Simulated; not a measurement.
# O_i (4-fold void) (+1) in a 72-atom cell of SnO2 (P4_2/mnm), part 2 of 3

How does the lattice of SnO2 (P4_2/mnm) respond to O_i (4-fold void) at charge +1, and which states lie at the filling edge? The model is a cell of 72 host atoms with 1 O put in.

Plane-wave PAW DFT, PBEsol; relaxation and single points of a defect supercell at fixed charge in a uniform background.

So far. Step 2 (Geometry, PBEsol): Among the atoms that came to bonding distance: O15–O73 1.40 Å (from 1.82).

## (3) Levels and charges at this geometry

Level of this step: plane-wave PAW DFT, PBEsol; single point of a charged defect supercell on the structure relaxed with PBEsol; PAW set soft_1.

The relaxed structure is kept and the sampling changed to a 2×2×2 shifted mesh. This run also reports how far each state near the gap is spread, and the spin density at the nuclei.

The sampling is now a 2×2×2 shifted mesh.

File qp1_M1.point/input.yaml:

```yaml
crystal:
  checkpoint: "../qp1_M1.relax.run"
  host: checkpoint
total_charge: 1
basis:
  ecutwfc: 420
  xc_grid: 2
hamiltonian:
  xc: pbesol
  pseudopotentials: { kind: paw, paw: { folder: soft_1 }, xc_functional: pbe }
kpoints:
  mp_grid: { grid: [2, 2, 2], shift: [0.5, 0.5, 0.5] }
magnetization:
  spin_polarized: true
  initial_magnetization: 1
  spin_locking: { lock_magnetization: hard }
scf:
  occupations: { method: fermi_dirac, width: 0.01 }
  max_iter: 60
output:
  forces: true
  eigenvalues: true
  charged_corrections:
    epsilon: [4.6, 4.6, 4.91]
    static_epsilon: [13.48, 13.48, 10.41]
    defect_position: [0.25, 0.0, 0.727055]
  eigenstates: { localisation: true }
  populations: true
  efg: {}
  band_densities: [{ bands: [v1, v1] }, { bands: [c1, c1] }]
  write_density: true
  write_potential: true
  volumetric_format: npy
checkpoint:
  read: "../qp1_M1.relax.run"
  write: "../qp1_M1.point.run"
  compress: false
  write_wavefunctions: false
  write_every: 100000
```

Started as:

```
$ dft run input.yaml --threads 4 --pin off --max-ram 15073MiB --backend cpu --events-out ev --progress --plain --runs-dir out
```

Numbers of over 12 decimals in the logs are rounded to 6 here.

The program printed:

```text
[...]
crystal.checkpoint: the structure is that of <dir>, a `relax` run, at its step 18: its result, under pbesol at a charge of 1 e; 73 atoms read, 0 with a starting moment; crystal.structure_sha256 for this input is
Sn: output.efg is read without spin–orbit coupling, which moves field gradients at and beside such atoms by some per cent and up to a factor of two; PAW files take it under magnetization.noncollinear and magnetization.spin_orbit
[...]
Crystal: 73 atoms, lattice volume = 876.309 Å³
Basis set: ecut = 420 eV, 17113 PW (Γ), exchange–correlation on 128×128×144 points (8 copies of the dense FFT grid, shifted against one another)
Bands: 388, of which v1, the nominal top of the filled ones, is band 315 counted from 1 (314 counted from 0)
Symmetry: 1 space group operations
[...]
k-points: 4 of 8 (time reversal used)
[...]
Stability of the state it starts from, as read at its close in the collinear treatment: not read negative (Ritz values of 1 − χ₀K, real part plus size of imaginary part, from 1.0 to 1.1, by its mixing steps under no symmetry); [...]
Starting moments: Σ|m| = 1 μB on 73 of 73 sites; this step starts from the density that it was given
[...]
iter 1 solved again at ethr=2.81e-7 eV; its pass at ethr=3.10e-3 eV (dr2=1.77e-3 eV) is discarded
[...]
SCF iter   8: F=-170284.017493 eV  HF=-170284.017493 eV  |F-HF|=2.53e-9  |Δ(HF+E_count)|=   6.08e-9  Δρ=7.03e-7 (↑5.10e-7 ↓7.03e-7)  dr2=8.68e-9  dr2_m=6.65e-10  M=1.000 μB ∫|m|=1.098 μB  ethr=3.66e-12  ⟨swp⟩=8.0  Hψ=15885  notcnv=0
SCF 1 converged in 8 iterations: F = -170284.017493 eV  dr2 = 8.68e-9
[...]
SCF converged after 8 iterations
[...]
Magnetization: 1.0000 μB (315.0000 up, 314.0000 down)
Absolute magnetization: 1.0997 μB (∫|ρ↑−ρ↓|, with the PAW one-centre terms)
[...]
Per-site moments (μB) at R_I (Å): [(-3.033878578980009e-6, 0.849162), (-0.000238872, 0.849212), (0.00256407, 0.851396), [... 70 left out ...]
Free energy (F): -170284.017493 eV
[...]
Internal energy: -170284.017493 eV  (E = F + TS)
E sigma→0 (E₀):  -170284.017493 eV
Fermi energy:    9.320138 (↑ 10.183377, ↓ 9.320132) eV
[...]
--- Forces (eV/Å), atoms counted from 1 ---
  atom   1  Sn     0.00035169     0.00078900    -0.00236694
  atom   2  Sn     0.00048961     0.01374849     0.03141181
  [... 7 atoms left out ...]
  atom  10  O     -0.01522707    -0.00132534     0.00174853
  [... 2 atoms left out ...]
  atom  13  Sn     0.00835381    -0.00206550     0.00100329
  atom  14  Sn    -0.01506223     0.00429270    -0.03532145
  atom  15  O     -0.00057652    -0.01141962     0.01813956
  atom  16  O      0.00291524     0.00473088     0.00215265
  [... 14 atoms left out ...]
  atom  31  Sn     0.02039538    -0.01033876    -0.00563475
  [... 3 atoms left out ...]
  atom  35  O     -0.00324183     0.01634763    -0.00701725
  atom  36  O      0.00023508    -0.00393380     0.00356055
  [... 13 atoms left out ...]
  atom  50  Sn     0.00060190    -0.00139610     0.01065094
  [... 22 atoms left out ...]
  atom  73  O     -0.00281536     0.01062606     0.00716824
  max |Σ_I F_I| component: 2.40e-5 eV/Å
--- PAW observables at the nuclei: V_zz in 10²¹ V/m², potentials from the cell's mean, atoms counted from 1 ---
  [... 18 lines on atoms farther from the defect left out ...]
  atom  10  O  V_zz =   -10.788570   η = 0.2617   by run symmetry: allowed
            electrostatic potential = -626.314769 V   contact ρ = 2147.508626 e/Å³   contact ρ_s (e/Å³): all electrons +0.004327, valence +0.026258
  [... 4 lines on atoms farther from the defect left out ...]
  atom  13  Sn V_zz =    +9.405796   η = 0.1984   by run symmetry: allowed
[...]
atom  14  Sn V_zz =    +6.661422   η = 0.0974   by run symmetry: allowed
[...]
atom  15  O  V_zz =   +21.950624   η = 0.6761   by run symmetry: allowed
[...]
atom  16  O  V_zz =   -10.556623   η = 0.2784   by run symmetry: allowed
[...]
atom  31  Sn V_zz =    +5.512879   η = 0.8850   by run symmetry: allowed
[...]
atom  35  O  V_zz =    -8.437344   η = 0.2676   by run symmetry: allowed
[...]
atom  36  O  V_zz =   -10.886098   η = 0.1181   by run symmetry: allowed
[...]
atom  50  Sn V_zz =    +5.391519   η = 0.6894   by run symmetry: allowed
[...]
atom  73  O  V_zz =   +23.297102   η = 0.6310   by run symmetry: allowed
[...]
F Makov-Payne    = n/a  (the rows are of the electrons' constant alone; dft place-levels tells what screens the charge)
[...]
--- Band table (eV; the first three rows and the last of 8) ---
[...]
[... further k-points left out ...]
--- Löwdin populations: 73 sites ---
  site symbol       q [e]    m [muB]
     0     Sn     12.2684    -0.0003
     1     Sn     12.2756    -0.0018
  [... 7 atoms left out ...]
     9      O      6.7776     0.0150
  [... 2 atoms left out ...]
    12     Sn     12.2695     0.0004
    13     Sn     12.2510    -0.0113
    14      O      6.3110     0.1570
    15      O      6.7754     0.0227
  [... 14 atoms left out ...]
    30     Sn     12.2787    -0.0020
  [... 3 atoms left out ...]
    34      O      6.7593     0.0899
    35      O      6.7792    -0.0003
  [... 13 atoms left out ...]
    49     Sn     12.2817    -0.0013
  [... 22 atoms left out ...]
    72      O      6.2008     0.4639
  spilling = 0.004826 (of n_electrons = 629.000000)
--- Band densities, each state counted as filled ---
  window                                       electrons  max residual (eV)  cut levels
  bands: [v1, v1]                    1.000000 + 1.000000             1.0e-4           0
  bands: [c1, c1]                    1.000000 + 1.000000             8.9e-5           0
```

Wall time 4.5 min (4 threads of Arm Neoverse V2, shared host); peak memory 6.3 GiB.

Under PBEsol at a 2×2×2 shifted mesh the largest force component on this structure is 0.04 eV/Å.

States next to the filling edge at the first k-point, on the run's own zero (eigenstates.tsv). The participation number counts the atoms that a state is spread over, of 73; bands count from 0.

| spin | band | energy (eV) | occupation | participation | largest share on | share |
| --- | --- | --- | --- | --- | --- | --- |
| down | 308 | 8.654 | 1.00 | 34.1 | O41 | 0.06 |
| down | 309 | 8.682 | 1.00 | 32.4 | O66 | 0.07 |
| down | 310 | 8.729 | 1.00 | 31.1 | O48 | 0.07 |
| down | 311 | 8.747 | 1.00 | 29.4 | O21 | 0.07 |
| down | 312 | 8.981 | 1.00 | 28.1 | O73 | 0.11 |
| down | 313 | 9.133 | 1.00 | 16.6 | O73 | 0.15 |
| down | 314 | 9.511 | 0.00 | 4.5 | O73 | 0.41 |
| down | 315 | 11.303 | 0.00 | 70.8 | Sn13 | 0.02 |
| down | 316 | 12.765 | 0.00 | 68.4 | Sn32 | 0.02 |
| down | 317 | 12.814 | 0.00 | 67.6 | Sn2 | 0.03 |
| down | 318 | 12.975 | 0.00 | 66.9 | Sn13 | 0.03 |
| up | 309 | 8.663 | 1.00 | 34.0 | O42 | 0.07 |
| up | 310 | 8.691 | 1.00 | 32.7 | O41 | 0.06 |
| up | 311 | 8.722 | 1.00 | 35.2 | O59 | 0.06 |
| up | 312 | 8.811 | 1.00 | 22.5 | O73 | 0.11 |
| up | 313 | 8.869 | 1.00 | 12.8 | O73 | 0.17 |
| up | 314 | 9.071 | 1.00 | 45.4 | O27 | 0.03 |
| up | 315 | 11.292 | 0.00 | 70.7 | Sn13 | 0.02 |
| up | 316 | 12.753 | 0.00 | 69.0 | Sn32 | 0.02 |
| up | 317 | 12.803 | 0.00 | 68.1 | Sn7 | 0.02 |
| up | 318 | 12.961 | 0.00 | 66.5 | Sn13 | 0.04 |
| up | 319 | 13.387 | 0.00 | 57.4 | Sn13 | 0.04 |

Under PBEsol at the first k-point of a 2×2×2 shifted mesh, the highest filled state is spin down, spread over 17 of 73 atoms, and the lowest empty one, 0.38 eV above it, is spin down, spread over 4 of 73 atoms.

Löwdin populations of the atoms near the centre, and their excess over far atoms of the same element, which can also hold differences between inequivalent host sites (the log counts sites from 0):

| atom | distance from the centre (Å) | electrons | excess |
| --- | --- | --- | --- |
| O73 | 0.97 | 6.201 | -0.588 |
| O36 | 1.89 | 6.779 | -0.010 |
| O16 | 2.02 | 6.775 | -0.014 |
| O15 | 2.16 | 6.311 | -0.478 |
| O35 | 2.18 | 6.759 | -0.030 |
| Sn50 | 2.44 | 12.282 | 0.011 |
| Sn14 | 2.62 | 12.251 | -0.020 |
| Sn31 | 2.64 | 12.279 | 0.008 |

The largest moments in the atoms' spheres: O73 0.32, O29 0.15, O15 0.11, O35 0.08, O16 0.02, O17 0.02 μB.

Contact couplings A = (2/3) μ0 ge μB gN μN ρs / (2S h), for each element's most abundant magnetic isotope:

| atom | isotope | distance from the centre (Å) | contact spin density (e/Å³) | A (MHz) |
| --- | --- | --- | --- | --- |
| Sn14 | 119Sn | 2.62 | -0.716 | 177.8 |
| Sn8 | 119Sn | 4.46 | -0.212 | 52.5 |
| Sn13 | 119Sn | 2.77 | 0.172 | -42.7 |
| Sn25 | 119Sn | 3.27 | -0.161 | 40.0 |
| Sn2 | 119Sn | 3.54 | -0.129 | 32.1 |
| Sn31 | 119Sn | 2.64 | -0.0886 | 22.0 |
| Sn32 | 119Sn | 5.35 | -0.0580 | 14.4 |
| O73 | 17O | 0.97 | 0.136 | -12.2 |
| Sn50 | 119Sn | 2.44 | -0.0471 | 11.7 |
| Sn7 | 119Sn | 3.41 | 0.0437 | -10.9 |

Spin density in the ac plane at fractional y = 0.000, through the centre, with atoms of Sn within 0.45 Å of it.

Values in units of 1e-2 e/Å³, 13 rows by 16 columns, each cell a mean:
```
 0.0  0.0  0.0  0.0  0.0  0.0  0.0  0.0  0.0  0.0  0.0  0.0  0.0  0.0  0.0  0.0
 0.0  0.1  0.0  0.0  0.0  0.0  0.1  0.0  0.0  0.0  0.0  0.0  0.0  0.0  0.0  0.0
 0.0 -0.1  0.0  0.5  0.1  0.0  0.1  0.0  0.0  0.0  0.0  0.0  0.0  0.0  0.0  0.0
-0.1 -0.3  2.9  7.5  1.0  0.0  0.0  0.0  0.0  0.0  0.0  0.0  0.0  0.0  0.0  0.0
-0.1 -0.3  3.9  5.7  0.1 -0.1  0.0  0.0  0.0  0.0  0.0  0.0  0.0  0.0  0.0  0.0
-0.1 -0.3  1.5  2.7  0.3  0.0  0.0  0.0  0.0  0.0  0.0  0.0  0.0  0.0  0.0  0.0
 0.0  0.2  0.0 -0.1  0.0  0.0  0.1  0.0  0.0  0.0  0.0  0.0  0.0  0.0  0.0  0.0
 0.0  0.0  0.0  0.0  0.0  0.0  0.0  0.0  0.0  0.0  0.0  0.0  0.0  0.0  0.0  0.0
 0.0  0.0  0.0  0.0  0.0  0.0  0.0  0.0  0.0  0.0  0.0  0.0  0.0  0.0  0.0  0.0
 0.0  0.0  0.0  0.0  0.0  0.0  0.0  0.0  0.0  0.0  0.0  0.0  0.0  0.0  0.0  0.0
 0.0  0.0  0.0  0.0  0.0  0.0  0.0  0.0  0.0  0.0  0.0  0.0  0.0  0.0  0.0  0.0
 0.0  0.0  0.0  0.0  0.0  0.0  0.0  0.0  0.0  0.0  0.0  0.0  0.0  0.0  0.0  0.0
 0.0  0.0  0.0  0.0  0.0  0.0  0.0  0.0  0.0  0.0  0.0  0.0  0.0  0.0  0.0  0.0
```
Columns run along a (9.5 Å), rows up along c (9.6 Å). Atoms in or near the plane, at fractional coordinates: Sn at (0.00, 0.00), Sn at (0.00, 0.33), Sn at (0.98, 0.67), Sn at (0.50, 0.00), Sn at (0.50, 0.33), Sn at (0.50, 0.67).

Valence density in the ac plane at fractional y = 0.000, through the centre, with atoms of Sn within 0.45 Å of it. It is the smooth field of the valence electrons, not physical close to the nuclei.

Values in units of 1e0 e/Å³, 13 rows by 16 columns, each cell a mean:
```
5.3 1.0 0.1 0.0 0.0 0.1 0.4 3.7 5.1 0.9 0.1 0.0 0.0 0.1 0.4 3.5
0.3 0.3 0.1 0.0 0.0 0.1 0.3 0.3 0.4 0.4 0.2 0.1 0.0 0.1 0.3 0.4
0.3 0.2 0.1 0.1 0.0 0.1 0.3 0.3 0.3 0.4 0.2 0.1 0.0 0.1 0.4 0.4
3.1 0.5 0.7 0.9 0.2 0.1 0.4 3.3 4.5 0.8 0.1 0.0 0.0 0.1 0.7 4.0
5.2 0.7 1.4 1.8 0.4 0.1 0.5 5.9 8.0 1.3 0.1 0.0 0.0 0.1 1.0 6.6
0.5 0.2 0.3 0.3 0.1 0.1 0.3 0.7 0.9 0.4 0.2 0.0 0.0 0.1 0.4 0.7
0.2 0.2 0.1 0.0 0.0 0.1 0.3 0.3 0.3 0.4 0.2 0.1 0.0 0.2 0.4 0.3
2.1 0.5 0.1 0.0 0.0 0.1 0.3 1.4 2.0 0.5 0.1 0.0 0.0 0.1 0.3 1.4
9.4 1.7 0.1 0.0 0.0 0.1 0.5 6.5 9.2 1.5 0.1 0.0 0.0 0.1 0.5 6.3
2.4 0.6 0.1 0.0 0.0 0.1 0.3 1.7 2.4 0.5 0.1 0.0 0.0 0.1 0.3 1.6
0.3 0.4 0.3 0.1 0.0 0.2 0.4 0.3 0.3 0.4 0.2 0.1 0.0 0.1 0.3 0.3
0.7 0.4 0.2 0.1 0.0 0.1 0.3 0.6 0.7 0.4 0.2 0.0 0.0 0.1 0.3 0.6
7.8 1.4 0.1 0.0 0.0 0.1 0.5 5.5 7.6 1.3 0.1 0.0 0.0 0.1 0.4 5.2
```
Columns run along a (9.5 Å), rows up along c (9.6 Å). Atoms in or near the plane, at fractional coordinates: Sn at (0.00, 0.00), Sn at (0.00, 0.33), Sn at (0.98, 0.67), Sn at (0.50, 0.00), Sn at (0.50, 0.33), Sn at (0.50, 0.67).

Electrostatic potential energy in the ac plane at fractional y = 0.000, through the centre, with atoms of Sn within 0.45 Å of it. With pseudopotentials it is smooth inside the atoms' cores, unlike the true potential.

Ten even steps from '_' (-20 eV) to '@' (16 eV), each cell a mean:
```
%%==..**%%@@@@@@@@%%**..--%%**..--%%@@@@@@@@@@%%==__**
__..==##@@@@@@@@@@@@%%++..____::**%%@@@@@@@@@@%%##--__
++**%%@@@@@@@@@@@@@@@@%%**++**##%%@@@@@@@@@@@@@@%%##**
%%%%%%@@@@@@@@@@@@@@@@%%%%%%%%%%@@@@@@@@@@@@@@@@@@%%%%
##%%%%@@@@@@@@@@@@@@@@%%######%%%%@@@@@@@@@@@@@@%%####
::++##%%@@@@@@@@@@@@%%**==::::++##@@@@@@@@@@@@%%##==::
::..++####++##@@@@@@##::..==::..++%%@@@@@@@@@@##--__--
%%..--**..__--%%@@%%**..++@@%%..--##@@@@@@@@%%**..--@@
++__==##::__==@@@@%%**..--%%**..==%%@@@@@@@@%%##::::##
__--**%%%%##%%@@@@@@%%==......::**%%@@@@@@@@@@%%++::..
**##%%@@@@@@@@@@@@@@%%##**++++##%%@@@@@@@@@@@@@@%%**++
%%%%%%@@@@@@@@@@@@@@@@%%%%%%%%%%@@@@@@@@@@@@@@@@@@%%%%
####%%@@@@@@@@@@@@@@@@%%######%%%%@@@@@@@@@@@@@@%%%%##
::--**%%@@@@@@@@@@@@%%**==::::++##@@@@@@@@@@@@@@%%++::
==..::##@@@@@@@@@@@@##--..==--..++%%@@@@@@@@@@%%++..::
@@**..++%%@@@@@@@@%%**..++@@%%::--##@@@@@@@@@@%%--..%%
%%--..**%%@@@@@@@@%%**..--%%**..--%%@@@@@@@@@@%%==__**
....==##@@@@@@@@@@@@%%++......::**%%@@@@@@@@@@%%##--..
++**##%%@@@@@@@@@@@@@@%%**++++##%%@@@@@@@@@@@@@@%%##**
%%%%%%@@@@@@@@@@@@@@@@%%%%%%%%%%@@@@@@@@@@@@@@@@@@%%%%
####%%@@@@@@@@@@@@@@@@%%######%%%%@@@@@@@@@@@@@@%%%%##
::--**%%@@@@@@@@@@@@%%##==::::++##@@@@@@@@@@@@@@%%++::
==..::##@@@@@@@@@@@@##--..==--__++%%@@@@@@@@@@%%++..::
@@**__++%%@@@@@@@@%%**..++@@@@::--##@@@@@@@@@@%%--..%%
```
Columns run along a (9.5 Å; values clipped at the 3rd and 97th percentile), rows up along c (9.6 Å). Atoms in or near the plane, at fractional coordinates: Sn at (0.00, 0.00), Sn at (0.00, 0.33), Sn at (0.98, 0.67), Sn at (0.50, 0.00), Sn at (0.50, 0.33), Sn at (0.50, 0.67).

(Continued in part 3 of 3.)

[Logs are printed without paths, hosts, clocks, repeated set-up lines and the standing remarks that a program may print on its own settings, such as how far it seeks lower states.]

[Hosts, paths, dates, database ids (printed as entryN), source tags and the programs' standing remarks are cut or masked in the printed files.]

[A defect's name tells the site on which it was built; relaxed atoms can leave that site.]

[For some hosts the program warned that the k-mesh of the response run may be too coarse for force constants and the static dielectric constant; such warnings are not shown here.]
